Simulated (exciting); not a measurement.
Consider Li2HfO3, space group C2/m.

```xyz
6
Lattice="4.8206 -2.0964 0.0000 4.8206 2.0964 0.0000 -0.0692 0.0000 3.2072" Properties=species:S:1:pos:R:3 pbc="T T T"
Hf    0.0000    0.0000    0.0000
O     1.3169    0.0000    1.6335
O     4.8206    0.0000    0.0000
O     8.2552    0.0000    1.5737
Li    3.2759    0.0000    1.5805
Li    6.2962    0.0000    1.6267
```

Absorber: atom 1, with 6 O at 2.10 Å (octahedral, site symmetry 2/m). Method: exciting, all-electron LAPW+lo, LDA, exchange and screened direct term (singlet BSE), 3×3×4 shifted k points, 29 conduction bands, |G+q| up to 3 bohr⁻¹ (2 in the exchange term), full RPA screening with nempty = 54, Lorentzian half width 2.4 eV.

**Question.** What does the Hf L₃ spectrum look like, and is there a bound core exciton?

Bound core exciton? Yes on this mesh: the first bright state (over 5 % of the brightest) lies at -2.51 eV from the Kohn–Sham onset and at -2.88 eV from the lowest bare transition of its own mesh. Maxima (height): -2.0 eV (1.00).

Energy from the Kohn–Sham onset, core level to the lowest empty state found on the meshes used; Im ε in relative units:

| E (eV) | Im ε |
| --- | --- |
| -11.5 | 0.08 |
| -11.0 | 0.09 |
| -10.5 | 0.09 |
| -10.0 | 0.10 |
| -9.5 | 0.12 |
| -9.0 | 0.13 |
| -8.5 | 0.15 |
| -8.0 | 0.17 |
| -7.5 | 0.19 |
| -7.0 | 0.22 |
| -6.5 | 0.26 |
| -6.0 | 0.31 |
| -5.5 | 0.37 |
| -5.0 | 0.45 |
| -4.5 | 0.54 |
| -4.0 | 0.65 |
| -3.5 | 0.78 |
| -3.0 | 0.89 |
| -2.5 | 0.97 |
| -2.0 | 1.00 |
| -1.5 | 0.98 |
| -1.0 | 0.95 |
| -0.5 | 0.93 |
| 0.0 | 0.92 |
| 0.5 | 0.92 |
| 1.0 | 0.91 |
| 1.5 | 0.88 |
| 2.0 | 0.83 |
| 2.5 | 0.76 |
| 3.0 | 0.68 |
| 3.5 | 0.60 |
| 4.0 | 0.53 |
| 4.5 | 0.48 |
| 5.0 | 0.43 |
| 5.5 | 0.39 |
| 6.0 | 0.35 |
| 6.5 | 0.33 |
| 7.0 | 0.31 |
| 7.5 | 0.29 |
| 8.0 | 0.27 |
| 8.5 | 0.26 |
| 9.0 | 0.25 |
| 9.5 | 0.24 |
| 10.0 | 0.23 |
| 10.5 | 0.22 |
| 11.0 | 0.22 |
| 11.5 | 0.22 |
| 12.0 | 0.21 |
| 12.5 | 0.21 |
| 13.0 | 0.20 |
| 13.5 | 0.20 |
| 14.0 | 0.20 |
| 14.5 | 0.19 |
| 15.0 | 0.19 |
| 15.5 | 0.19 |
| 16.0 | 0.18 |
| 16.5 | 0.18 |
| 17.0 | 0.17 |
| 17.5 | 0.16 |
| 18.0 | 0.16 |
| 18.5 | 0.16 |
| 19.0 | 0.16 |
| 19.5 | 0.15 |
| 20.0 | 0.15 |
| 20.5 | 0.15 |
| 21.0 | 0.15 |
| 21.5 | 0.15 |

With 36 k points the binding energies are rough, and fine structure above the first lines is partly noise of the mesh. Exchange and the short-range direct term aren't converged in the kernel cutoff. The zero comes from the unshifted 4×4×4 ground-state mesh; it is exact only where the band minimum lies on that mesh. The conduction states carry no spin here, so the exchange coupling to the spinor core hole is only partly held. This core level is treated alone, with no coupling to its spin–orbit partner. The structure is a Materials Project entry, computed there, and may be a hypothetical form.

Wall times in the study that this comes from, which may hold more runs than are used here (exciting, LDA, LAPW, Li2HfO3, 6 atoms), on shared hosts:

| run | k-mesh | empty bands | hardware | runs | wall time |
| --- | --- | --- | --- | --- | --- |
| SCF | 4×4×4 | – | 4 MPI ranks of Intel Xeon at 2.70GHz | 2 | 81 s to 1.7 min each |
| core-level BSE | 3×3×4 | 29 | 4 MPI ranks of Intel Xeon at 2.70GHz | 1 | 25 min |
| independent-particle core spectrum, from stored matrix elements | 3×3×4 | 29 | 4 threads of Intel Xeon at 2.70GHz | 1 | 4.5 s |
| core-level BSE without the direct term, from stored matrix elements | 3×3×4 | 29 | 4 threads of Intel Xeon at 2.70GHz | 1 | 93 s |
| core-level BSE without exchange, from stored matrix elements | 3×3×4 | 29 | 4 threads of Intel Xeon at 2.70GHz | 1 | 88 s |
| core-level BSE (altered settings) | 3×3×4 | 29 | 4 MPI ranks of Intel Xeon at 2.70GHz | 1 | 8.4 min |

Each time is that of one step. Some steps read the files of earlier runs, which need not all be listed here.

[Banner, clock and machine lines of the logs are left out without a mark of their own.]

[Logs are printed without paths, hosts, clocks, repeated set-up lines and the standing remarks that a program may print on its own settings, such as how far it seeks lower states.]

[Hosts, paths, dates, database ids (printed as entryN), source tags and the programs' standing remarks are cut or masked in the printed files.]
